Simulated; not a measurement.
**Se_C (+1) in a 54-atom cell of SiC (F-43m)**

How does the lattice of SiC (F-43m) respond to Se_C at charge +1, and which states lie at the filling edge? The model is a cell of 54 host atoms with 1 C taken out and 1 Se put in.

Method: plane-wave PAW DFT, r2SCAN; relaxation and single points of a defect supercell at fixed charge in a uniform background.

### 1. The starting structure

The cell holds 54 atoms: 27 Si, 26 C and 1 Se. Cell: a = 9.242 Å, b = 9.242 Å, c = 9.242 Å, α = 60.0°, β = 60.0°, γ = 60.0°. It derives from SiC (space group F-43m). Nearest the centre at fractional (0.417, 0.417, 0.417): Se28 at 0.00 Å, Si29 at 1.89 Å, Si33 at 1.89 Å, Si45 at 1.89 Å, Si27 at 1.89 Å, C46 at 3.08 Å, C34 at 3.08 Å, C16 at 3.08 Å. The cell carries charge +1.

As a file:

```xyz
54
Lattice="0.0000 6.5349 6.5349 6.5349 0.0000 6.5349 6.5349 6.5349 0.0000" Properties=species:S:1:pos:R:3 pbc="T T T"
Si    0.0000    0.0000    0.0000
C     1.0891    1.0891    1.0891
Si    2.1783    2.1783    0.0000
C     3.2674    3.2674    1.0891
Si    4.3566    4.3566    0.0000
C     5.4457    5.4457    1.0891
Si    2.1783    0.0000    2.1783
C     3.2674    1.0891    3.2674
Si    4.3566    2.1783    2.1783
C     5.4457    3.2674    3.2674
Si    6.5349    4.3566    2.1783
C     7.6240    5.4457    3.2674
Si    4.3566    0.0000    4.3566
C     5.4457    1.0891    5.4457
Si    6.5349    2.1783    4.3566
C     7.6240    3.2674    5.4457
Si    8.7132    4.3566    4.3566
C     9.8023    5.4457    5.4457
Si    0.0000    2.1783    2.1783
C     1.0891    3.2674    3.2674
Si    2.1783    4.3566    2.1783
C     3.2674    5.4457    3.2674
Si    4.3566    6.5349    2.1783
C     5.4457    7.6240    3.2674
Si    2.1783    2.1783    4.3566
C     3.2674    3.2674    5.4457
Si    4.3566    4.3566    4.3566
Se    5.4457    5.4457    5.4457
Si    6.5349    6.5349    4.3566
C     7.6240    7.6240    5.4457
Si    4.3566    2.1783    6.5349
C     5.4457    3.2674    7.6240
Si    6.5349    4.3566    6.5349
C     7.6240    5.4457    7.6240
Si    8.7132    6.5349    6.5349
C     9.8023    7.6240    7.6240
Si    0.0000    4.3566    4.3566
C     1.0891    5.4457    5.4457
Si    2.1783    6.5349    4.3566
C     3.2674    7.6240    5.4457
Si    4.3566    8.7132    4.3566
C     5.4457    9.8023    5.4457
Si    2.1783    4.3566    6.5349
C     3.2674    5.4457    7.6240
Si    4.3566    6.5349    6.5349
C     5.4457    7.6240    7.6240
Si    6.5349    8.7132    6.5349
C     7.6240    9.8023    7.6240
Si    4.3566    4.3566    8.7132
C     5.4457    5.4457    9.8023
Si    6.5349    6.5349    8.7132
C     7.6240    7.6240    9.8023
Si    8.7132    8.7132    8.7132
C     9.8023    9.8023    9.8023
```

The host's dielectric constants go in as inputs: 7.06 for the electrons alone, 10.43 with the ions, computed on the host (DFPT, PBEsol, on the r2SCAN cell), and a cell off the functional's own equilibrium shifts the ionic part.

The cell's shortest repeat is 9.2 Å.

Spin is on, and the cell's moment is fixed at 1 μB.

### 2. Relaxation, r2SCAN

Each atom starts 0.05 Å or so off its site in a random direction: a symmetric start keeps its symmetry, and would miss off-centre moves and Jahn–Teller distortions. Forces are taken on a 2×2×2 shifted mesh. The cell holds 1 electron fewer than the neutral one, with a uniform background that keeps it neutral on the whole. The electron count is odd, so at least one spin is unpaired; this run locks the moment at 1 μB.

qp1_M1.relax/input.yaml

```yaml
crystal:
  lattice:
    - [0.0, 2.17829624, 2.17829624]
    - [2.17829624, 0.0, 2.17829624]
    - [2.17829624, 2.17829624, 0.0]
  atoms:
    - { symbol: Si, position: [0.0, 0.0, 0.0] }
    - { symbol: C, position: [0.25, 0.25, 0.25] }
  supercell: [3, 3, 3]
  defects: [{ substitution: { at: 27, symbol: Se } }]
total_charge: 1
basis:
  ecutwfc: 500
  xc_grid: 2
hamiltonian:
  xc: r2scan
  pseudopotentials: { kind: paw, paw: { folder: soft_1 } }
kpoints:
  mp_grid: { grid: [2, 2, 2], shift: [0.5, 0.5, 0.5] }
magnetization:
  spin_polarized: true
  initial_magnetization: 1
  spin_locking: { lock_magnetization: hard }
scf:
  occupations: { method: fixed }
  max_iter: 60
output:
  forces: true
  charged_corrections: { epsilon: 7.06, static_epsilon: 10.43 }
relax:
  f_tol: 0.02
  max_steps: 80
  random_displacement: { amplitude: 0.05, seed: 1525 }
checkpoint:
  write: "../qp1_M1.relax.run"
  compress: false
  write_wavefunctions: true
  write_every: 100000
```

Started as:

```
dft run input.yaml --threads 4 --pin off --max-ram 7536MiB --backend cpu --events-out ev --progress --plain --runs-dir out
```

Numbers of over 12 decimals in the logs are rounded to 6 here.

Output:

```text
[... repeated set-up lines and file paths are left out, and long positions are rounded to six places ...]
Warning: This run holds its total moment fixed (magnetization.spin_locking.lock_magnetization: hard) and mixes its density by anderson or broyden (scf.mixing.algorithm, typed or taken by auto). [...]
Engine: dft, aarch64-unknown-linux-gnu
Pseudopotentials: kind: paw
Pseudopotential: Si, paw, valence charge 4, recommended cutoff 500 eV (meta_gga), soft_1/Si.paw
Pseudopotential: C, paw, valence charge 4, recommended cutoff 500 eV (meta_gga), soft_1/C.paw
Pseudopotential: Se, paw, valence charge 16, recommended cutoff 500 eV (meta_gga), soft_1/Se.paw
Functional definition: r2SCAN
  parameter k0 = 0.174
  parameter k1 = 0.065
  parameter a1 = 4.9479
  exchange = r2scan_x(k0 = k0, k1 = k1, a1 = a1)
  correlation = r2scan_c
Crystal: 54 atoms, lattice volume = 558.142 Å³
Basis set: ecut = 500 eV, 14163 PW (Γ), exchange–correlation on 144×144×144 points (8 copies of the dense FFT grid, shifted against one another)
Bands: 168, of which v1, the nominal top of the filled ones, is band 114 counted from 1 (113 counted from 0)
Symmetry: 1 space group operations
k-points: 4 of 8 (time reversal used)
Non-local potential: Si, projectors of the file, l = 0: 2, l = 1: 2, l = 2: 1
Non-local potential: C, projectors of the file, l = 0: 2, l = 1: 2, l = 2: 1
Non-local potential: Se, projectors of the file, l = 0: 2, l = 1: 2, l = 2: 3, l = 3: 1
PAW form: soft (Blöchl's): semilocal exchange-correlation on the pseudo side does not see the compensation charge
PAW frozen core: Si, regenerated for the run's functional (the file was generated under x = pbe(κ = 0.804, μ = 0.219515), c = pbe(β = 0.066725))
PAW frozen core: C, regenerated for the run's functional (the file was generated under x = pbe(κ = 0.804, μ = 0.219515), c = pbe(β = 0.066725))
PAW frozen core: Se, regenerated for the run's functional (the file was generated under x = pbe(κ = 0.804, μ = 0.219515), c = pbe(β = 0.066725))
PAW one-centre angular grid: Si, 302 points (default); XC on 160 Gauss nodes
PAW one-centre angular grid: C, 302 points (default); XC on 219 of its mesh's 2255 points in the sphere
PAW one-centre angular grid: Se, 590 points (default); XC on 160 Gauss nodes
Initial density: superposition of atomic densities (chi_scale 0.1, normalization cell)
Starting moments: Σ|m| = 1 μB on 54 of 54 sites
Initial wavefunctions: pseudopotential atomic-orbital guess
Functional: x = r2scan, c = r2scan; τ floored in thin density (d = 2e-4 eV/Å³)
SCF iter   1: F=—  HF=-29328.516802 eV  |F-HF|=—  |Δ(HF+E_count)|=         —  Δρ=7.34e-2 (↑7.22e-2 ↓7.34e-2)  dr2=1.50e2  dr2_τ=3.74e0  dr2_m=6.54e-3  M=1.000 μB ∫|m|=1.000 μB  β_m=1.20  ethr=3.10e-3  ⟨swp⟩=5.0  Hψ=4648  notcnv=0  defer=402
preconditioner: auto → Resta (q_TF=auto, 2.348 Å⁻¹)  ε∞=3.8  [insulator: Δε(μ)=0.125 eV  Ē_g=13.744 eV  n_scr=112 (ndim 8)  ℏωp=23.2 eV  f_vac=0.000  ε∞_Penn≈3.8]
spin=Collinear: Resta preconditioning applied to the charge; magnetization (m = ρ↑ − ρ↓) channel mixes plain (no charge-response kernel on spin).
SCF iter   2: F=—  HF=-29298.940956 eV  |F-HF|=—  |Δ(HF+E_count)|=    2.96e1  Δρ=4.24e-2 (↑4.23e-2 ↓4.24e-2)  dr2=4.89e1  dr2_τ=2.05e-1  dr2_m=3.99e-4  M=1.000 μB ∫|m|=1.024 μB  β_m=1.20  ethr=3.10e-3  ⟨swp⟩=3.0  Hψ=2331  notcnv=0  defer=414  κ⁻¹=1.0e0(r=1)
SCF iter   3: F=—  HF=-29289.522517 eV  |F-HF|=—  |Δ(HF+E_count)|=    9.42e0  Δρ=1.60e-2 (↑1.60e-2 ↓1.60e-2)  dr2=3.95e0  dr2_τ=1.84e-2  dr2_m=1.41e-4  M=1.000 μB ∫|m|=1.060 μB  β_m=1.20  ethr=3.10e-3  ⟨swp⟩=3.0  Hψ=2336  notcnv=0  defer=415  κ⁻¹=5.9e-2(r=2)
SCF iter   4: F=—  HF=-29289.876904 eV  |F-HF|=—  |Δ(HF+E_count)|=   3.54e-1  Δρ=1.07e-2 (↑1.07e-2 ↓1.07e-2)  dr2=1.48e0  dr2_τ=7.70e-3  dr2_m=9.44e-6  M=1.000 μB ∫|m|=1.062 μB  β_m=1.20  ethr=1.74e-3  ⟨swp⟩=3.0  Hψ=1841  notcnv=0  defer=420  κ⁻¹=3.4e-3(r=3)
SCF iter   5: F=—  HF=-29290.113836 eV  |F-HF|=—  |Δ(HF+E_count)|=   2.37e-1  Δρ=1.24e-3 (↑1.23e-3 ↓1.24e-3)  dr2=2.70e-2  dr2_τ=4.71e-4  dr2_m=8.83e-5  M=1.000 μB ∫|m|=1.058 μB  β_m=1.20  ethr=6.52e-4  ⟨swp⟩=3.0  Hψ=1836  notcnv=0  defer=420  κ⁻¹=7.2e-5(r=4)
SCF iter   6: F=—  HF=-29290.112254 eV  |F-HF|=—  |Δ(HF+E_count)|=   1.58e-3  Δρ=7.96e-4 (↑7.96e-4 ↓7.89e-4)  dr2=1.11e-2  dr2_τ=6.06e-5  dr2_m=3.66e-6  M=1.000 μB ∫|m|=1.056 μB  β_m=1.20  ethr=1.19e-5  ⟨swp⟩=2.5  Hψ=1883  notcnv=0  defer=420  κ⁻¹=5.1e-5(r=5)
SCF iter   7: F=—  HF=-29290.114249 eV  |F-HF|=—  |Δ(HF+E_count)|=   2.00e-3  Δρ=2.82e-4 (↑2.82e-4 ↓2.79e-4)  dr2=1.33e-3  dr2_τ=6.52e-6  dr2_m=7.91e-6  M=1.000 μB ∫|m|=1.055 μB  β_m=1.20  ethr=4.91e-6  ⟨swp⟩=3.0  Hψ=1892  notcnv=0  defer=420  κ⁻¹=2.9e-6(r=6)
SCF iter   8: F=—  HF=-29290.114193 eV  |F-HF|=—  |Δ(HF+E_count)|=   5.67e-5  Δρ=1.85e-4 (↑1.85e-4 ↓1.78e-4)  dr2=5.62e-4  dr2_τ=2.90e-6  dr2_m=3.19e-6  M=1.000 μB ∫|m|=1.056 μB  β_m=1.20  ethr=5.87e-7  ⟨swp⟩=2.0  Hψ=2268  notcnv=0  defer=420  κ⁻¹=2.2e-6(r=7)
SCF iter   9: F=—  HF=-29290.114385 eV  |F-HF|=—  |Δ(HF+E_count)|=   1.92e-4  Δρ=3.50e-5 (↑3.50e-5 ↓3.24e-5)  dr2=2.07e-5  dr2_τ=1.74e-7  dr2_m=7.17e-7  M=1.000 μB ∫|m|=1.056 μB  β_m=1.20  ethr=2.48e-7  ⟨swp⟩=2.0  Hψ=1876  notcnv=0  defer=420  κ⁻¹=1.8e-7(r=8)
SCF iter  10: F=—  HF=-29290.114383 eV  |F-HF|=—  |Δ(HF+E_count)|=   1.41e-6  Δρ=2.04e-5 (↑1.87e-5 ↓2.04e-5)  dr2=5.88e-6  dr2_τ=2.88e-8  dr2_m=3.12e-8  M=1.000 μB ∫|m|=1.056 μB  β_m=1.20  ethr=4.41e-9  ⟨swp⟩=4.2  Hψ=4055  notcnv=0  κ⁻¹=9.7e-8(r=8)
SCF iter  11: F=-29290.114380 eV  HF=-29290.114380 eV  |F-HF|=1.66e-7  |Δ(HF+E_count)|=   3.15e-6  Δρ=9.20e-6 (↑9.20e-6 ↓8.94e-6)  dr2=1.16e-6  dr2_τ=7.52e-9  dr2_m=2.13e-8  M=1.000 μB ∫|m|=1.056 μB  ethr=2.59e-9  ⟨swp⟩=4.0  Hψ=3636  notcnv=0
SCF 1 converged in 11 iterations: F = -29290.114380 eV  dr2 = 1.16e-6
  greatest PAW one-centre occupation: 1.000 electrons in one spin orbital (limit 2), on the Se atom at site 27 (counted from 0), in its partial waves of l = 2
relax step   1: F+E_penalty+E_count = -29290.11438004 eV  Δ(F+E_penalty+E_count) = +0.000e0 eV  max|allowed force component| = 9.703e0 eV/Å  Δτ_max = 0.0000 Å  (11 SCF iters, dr2 threshold 1.00e-5 eV, accepted)
[... the SCF cycles and remarks between the steps are left out from here to the last step ...]
relax step   2: F+E_penalty+E_count = -29297.34753073 eV  Δ(F+E_penalty+E_count) = -7.233e0 eV  max|allowed force component| = 3.566e0 eV/Å  Δτ_max = 0.1949 Å  (8 SCF iters, dr2 threshold 1.00e-4 eV, accepted)
[...]
SCF iter   3: F=—  HF=-29299.446611 eV  |F-HF|=—  |Δ(HF+E_count)|=   1.18e-4  Δρ=1.23e-4 (↑1.19e-4 ↓1.23e-4)  dr2=3.49e-4  dr2_τ=4.45e-7  dr2_m=2.02e-7  M=1.000 μB ∫|m|=1.064 μB  β_m=1.20  ethr=5.14e-7  ⟨swp⟩=2.2  Hψ=1759  notcnv=0  defer=419  κ⁻¹=2.1e-1(r=2)
SCF iter   4: F=—  HF=-29299.446592 eV  |F-HF|=—  |Δ(HF+E_count)|=   1.91e-5  Δρ=4.97e-5 (↑4.00e-5 ↓4.97e-5)  dr2=5.25e-5  dr2_τ=1.11e-7  dr2_m=4.08e-7  M=1.000 μB ∫|m|=1.064 μB  β_m=1.20  ethr=1.54e-7  ⟨swp⟩=2.0  Hψ=1571  notcnv=0  defer=413  κ⁻¹=1.9e-2(r=3)
SCF iter   5: F=—  HF=-29299.446382 eV  |F-HF|=—  |Δ(HF+E_count)|=   2.10e-4  Δρ=2.07e-5 (↑2.07e-5 ↓1.67e-5)  dr2=6.58e-6  dr2_τ=1.89e-8  dr2_m=1.39e-7  M=1.000 μB ∫|m|=1.064 μB  β_m=1.20  ethr=2.31e-8  ⟨swp⟩=2.0  Hψ=1810  notcnv=0  defer=392  κ⁻¹=1.8e-3(r=4)
SCF iter   6: F=—  HF=-29299.446385 eV  |F-HF|=—  |Δ(HF+E_count)|=   3.29e-6  Δρ=9.88e-6 (↑9.88e-6 ↓8.58e-6)  dr2=1.42e-6  dr2_τ=4.81e-9  dr2_m=4.78e-8  M=1.000 μB ∫|m|=1.064 μB  β_m=1.20  ethr=2.90e-9  ⟨swp⟩=2.1  Hψ=1778  notcnv=0  defer=393  κ⁻¹=9.1e-4(r=5)
SCF iter   7: F=—  HF=-29299.446386 eV  |F-HF|=—  |Δ(HF+E_count)|=   1.02e-6  Δρ=4.16e-6 (↑4.09e-6 ↓4.16e-6)  dr2=3.14e-7  dr2_τ=1.12e-9  dr2_m=2.09e-9  M=1.000 μB ∫|m|=1.064 μB  β_m=1.20  ethr=6.26e-10  ⟨swp⟩=2.5  Hψ=1819  notcnv=0  defer=393  κ⁻¹=1.1e-4(r=6)
SCF iter   8: F=—  HF=-29299.446386 eV  |F-HF|=—  |Δ(HF+E_count)|=   1.21e-7  Δρ=1.75e-6 (↑1.75e-6 ↓1.57e-6)  dr2=3.98e-8  dr2_τ=1.87e-10  dr2_m=1.37e-9  M=1.000 μB ∫|m|=1.064 μB  β_m=1.20  ethr=4.41e-11  ⟨swp⟩=4.5  Hψ=3932  notcnv=0  κ⁻¹=1.7e-5(r=7)
SCF iter   9: F=-29299.446386 eV  HF=-29299.446386 eV  |F-HF|=5.14e-9  |Δ(HF+E_count)|=   2.15e-8  Δρ=9.21e-7 (↑9.21e-7 ↓8.99e-7)  dr2=1.18e-8  dr2_τ=5.50e-11  dr2_m=1.13e-10  M=1.000 μB ∫|m|=1.064 μB  ethr=1.75e-11  ⟨swp⟩=3.5  Hψ=3268  notcnv=0
SCF 7 converged in 9 iterations: F = -29299.446386 eV  dr2 = 1.18e-8
relax step   7: F+E_penalty+E_count = -29299.44638620 eV  Δ(F+E_penalty+E_count) = -4.664e-4 eV  max|allowed force component| = 5.452e-3 eV/Å  Δτ_max = 0.0048 Å  (9 SCF iters, accepted)
NSCF: frozen V_eff on 4 k-points
the band table was solved once a step of the walk had ended and its energy, with any forces and stress, was formed, with the checks that follow a solve (7874 applications of the Hamiltonian). They found nothing against the state; [...]
iter 1 solved again at ethr=5.18e-12 eV; its pass at ethr=3.10e-3 eV (dr2=1.18e-8 eV) is discarded
SCF iter   1: F=—  HF=-29299.446386 eV  |F-HF|=—  |Δ(HF+E_count)|=         —  Δρ=9.21e-7 (↑9.21e-7 ↓8.99e-7)  dr2=1.17e-8  dr2_τ=5.49e-11  dr2_m=1.13e-10  M=1.000 μB ∫|m|=1.064 μB  β_m=1.20  ethr=5.18e-12  ⟨swp⟩=1.0  Hψ=3760  notcnv=0
SCF iter   2: F=-29299.446386 eV  HF=-29299.446386 eV  |F-HF|=3.53e-9  |Δ(HF+E_count)|=   3.17e-9  Δρ=6.96e-7 (↑6.96e-7 ↓6.67e-7)  dr2=6.77e-9  dr2_τ=2.30e-11  dr2_m=1.08e-11  M=1.000 μB ∫|m|=1.064 μB  ethr=5.18e-12  ⟨swp⟩=2.5  Hψ=2288  notcnv=0
SCF 8 converged in 2 iterations: F = -29299.446386 eV  dr2 = 6.77e-9
NSCF: frozen V_eff on 4 k-points
the band table was solved once a step of the walk had ended and its energy, with any forces and stress, was formed, with the checks that follow a solve (4956 applications of the Hamiltonian). They found nothing against the state; [...]
SCF converged after 2 iterations
Stability not checked: this state was not tested for a lower state beside it, because the mixer in use, unlike msr1, does not test its closes by its own steps (another_mixer; see scf.mixing.algorithm and scf.lower_state_search)
Magnetization: 1.0000 μB (114.0000 up, 113.0000 down)
Absolute magnetization: 1.0669 μB (∫|ρ↑−ρ↓|, with the PAW one-centre terms)
Spin contamination: 0.0020 ħ² per cell (⟨S²⟩ above its minimum at these occupations)
Per-site moments (μB) at R_I (Å): [(0.00297325, 0.777221), (0.00539391, 0.777901), (0.00467171, 0.770522), [... 51 left out ...]
Free energy (F): -29299.446386 eV
Harris-Foulkes:  -29299.446386 eV  (|F-HF|=3.53e-9)
Internal energy: -29299.446386 eV  (E = F + TS)
E sigma→0 (E₀):  -29299.446386 eV
Fermi energy:    11.826013 (↑ 11.899335, ↓ 9.576239) eV
--- Per-component energies (eV) ---
  E_band       = 356.328293
  E_kinetic    = 3646.255583
  E_local      = -5570.705804  (includes V_loc(G=0)·N_el)
  E_nonlocal   = 810.397149
  E_hartree    = 2489.258623
  E_xc         = -2772.796795
  E_vxc        = -3214.017225  (∫ρ·V_xc dr)
  E_paw        = -18777.465945  (= ΣΔE_a)
  E_vpaw       = -443.560555  (= ΣTr[D̂ρ^β])
  E_aug_tail   = 0.000417  (compensation charges beyond the density's cutoff)
  E_vtau       = 149.441483  (kinetic-family band-sum trace: ∫τ·v_τ [+ j·A + Jᵃ·Aᵃ] dr)
  E_ewald      = -9119.917040
  E_core_change = -4.472575  (= ΣΔE_core)
  E_smearing   = -0.000000  (= −TS)
  E_closure    = -0.000000  (closes the sum)
  E_deformation_potential = 18.435839  (in the stress; not in F)
  Σ components = -29299.446386   (vs F -29299.446386, Δ=0.00e0)
--- Forces (eV/Å), atoms counted from 1 ---
  atom   1  Si     0.00013792    -0.00034720     0.00031317
  atom   2  C     -0.00064489     0.00192007     0.00030334
  [... 9 atoms left out ...]
  atom  12  C     -0.00032654    -0.00029871     0.00275159
  [... 3 atoms left out ...]
  atom  16  C     -0.00208750     0.00300532     0.00179265
  [... 10 atoms left out ...]
  atom  27  Si     0.00427289     0.00542100     0.00553343
  atom  28  Se    -0.00084099    -0.00101263     0.00081253
  atom  29  Si    -0.00216025    -0.00100008    -0.00308312
  atom  30  C      0.00096604     0.00034898    -0.00013635
  [... 2 atoms left out ...]
  atom  33  Si    -0.00476844    -0.00009185    -0.00387631
  atom  34  C     -0.00048373    -0.00168652     0.00001118
  [... 10 atoms left out ...]
  atom  45  Si    -0.00340452    -0.00202711    -0.00154130
  atom  46  C      0.00047965     0.00168795     0.00234216
  [... 8 atoms left out ...]
  max |Σ_I F_I| component: 3.82e-3 eV/Å
--- Charged-cell corrections in eV (Makov–Payne, q = +1.000 e, ε = 10.430) ---
  F (periodic)     = -29299.446386  (uncorrected; the corrections below are reported, never added to it)
  E_corr1          = +0.242156  (monopole, q²α_M/2εL)
  F Makov-Payne    = -29299.204230  (F + E_corr1; no measured alignment; for a localised charge, not one spread in a band: unchecked)
  no potential alignment in this run, which stands beside a crystal: run the host's input off dft write-host-input, and read the two finished runs by dft place-levels (neither reads a slab, a wire or a sheet, whose cell leaves a vacuum)
--- Band table (eV; the first three rows and the last of 8) ---
  k-point 0 ↑: bands = ["-39.1776", "-39.1775", "-39.1775", "-39.1634", [... 160 left out ...] "18.1304", "18.5314", "18.6503", "18.6503"]
  k-point 1 ↑: bands = ["-39.1776", "-39.1775", "-39.1775", "-39.1634", [... 160 left out ...] "18.3490", "18.3517", "18.4108", "18.4911"]
  [... further k-points left out ...]
--- Relaxed structure (7 steps of the walk, 6 accepted, 0 SCFs on fresh bases) ---
  F+E_penalty+E_count = -29299.44638620 eV   max|allowed force component| = 5.452e-3 eV/Å
  atoms:
    - { symbol: Si, position: [-0.000839, -0.000202, 0.000236] }
    - { symbol: C, position: [0.082589, 0.083241, 0.083672] }
    [... 9 atoms left out ...]
    - { symbol: C, position: [0.078592, 0.417397, 0.753162] }
    [... 3 atoms left out ...]
    - { symbol: C, position: [0.078575, 0.752725, 0.417845] }
    [... 10 atoms left out ...]
    - { symbol: Si, position: [0.317039, 0.317688, 0.318124] }
    - { symbol: Se, position: [0.415675, 0.416385, 0.416786] }
    - { symbol: Si, position: [0.317695, 0.318348, 0.712013] }
    - { symbol: C, position: [0.416826, 0.417466, 0.753107] }
    [... 2 atoms left out ...]
    - { symbol: Si, position: [0.317673, 0.711645, 0.318754] }
    - { symbol: C, position: [0.416834, 0.752666, 0.417912] }
    [... 10 atoms left out ...]
    - { symbol: Si, position: [0.710907, 0.318349, 0.318787] }
    - { symbol: C, position: [0.752021, 0.417462, 0.417900] }
    [... 8 atoms left out ...]
```

Wall time 7.4 min (4 threads of Arm Neoverse V1, shared host); peak memory 3.4 GiB.

Relaxation path:

| step | energy less that of the first step (eV) | largest force component (eV/Å) |
| --- | --- | --- |
| 1 | 0.0000 | 9.7032 |
| 2 | -7.2332 | 3.5659 |
| 3 | -9.3075 | 0.2828 |
| 4 | -9.3263 | 0.2764 |
| 5 | -9.3315 | 0.0364 |
| 6 | -9.3273 | 0.1292 |
| 7 | -9.3320 | 0.0055 |

Relaxation step 6 was tried and not accepted.

The atoms that moved most (Å, from the sites as typed, ahead of the random displacement, the mean shift of all atoms taken out):

```
atom      dx      dy      dz  length
Si27  -0.204  -0.204  -0.204   0.354
Si33   0.196  -0.196   0.196   0.340
Si29   0.196   0.196  -0.196   0.339
Si45  -0.196   0.196   0.196   0.339
 C10   0.013  -0.024  -0.024   0.036
 C22  -0.024   0.013  -0.024   0.036
 C26  -0.024  -0.024   0.013   0.036
 C34   0.023   0.011   0.023   0.034
```

The largest force component ends at 0.0055 eV/Å, within the tolerance of 0.02 eV/Å. The energy fell by 9.33 eV, counted from the randomly displaced start.

Neighbours of Se28 at the end:

| atom | distance (Å) |
| --- | --- |
| Si29 | 2.228 |
| Si45 | 2.228 |
| Si33 | 2.228 |
| Si27 | 2.234 |
| C10 | 3.109 |
| C26 | 3.109 |
| C22 | 3.109 |
| C16 | 3.112 |
| C12 | 3.112 |
| C32 | 3.112 |
| C44 | 3.112 |
| C24 | 3.112 |
| C40 | 3.112 |
| C34 | 3.118 |
| C30 | 3.119 |
| C46 | 3.119 |

(Continued in part 2 of 2.)

[Logs are printed without paths, hosts, clocks, repeated set-up lines and the standing remarks that a program may print on its own settings, such as how far it seeks lower states.]

[Hosts, paths, dates, database ids (printed as entryN), source tags and the programs' standing remarks are cut or masked in the printed files.]

[A defect's name tells the site on which it was built; relaxed atoms can leave that site.]

[For some hosts the program warned that the k-mesh of the response run may be too coarse for force constants and the static dielectric constant; such warnings are not shown here.]
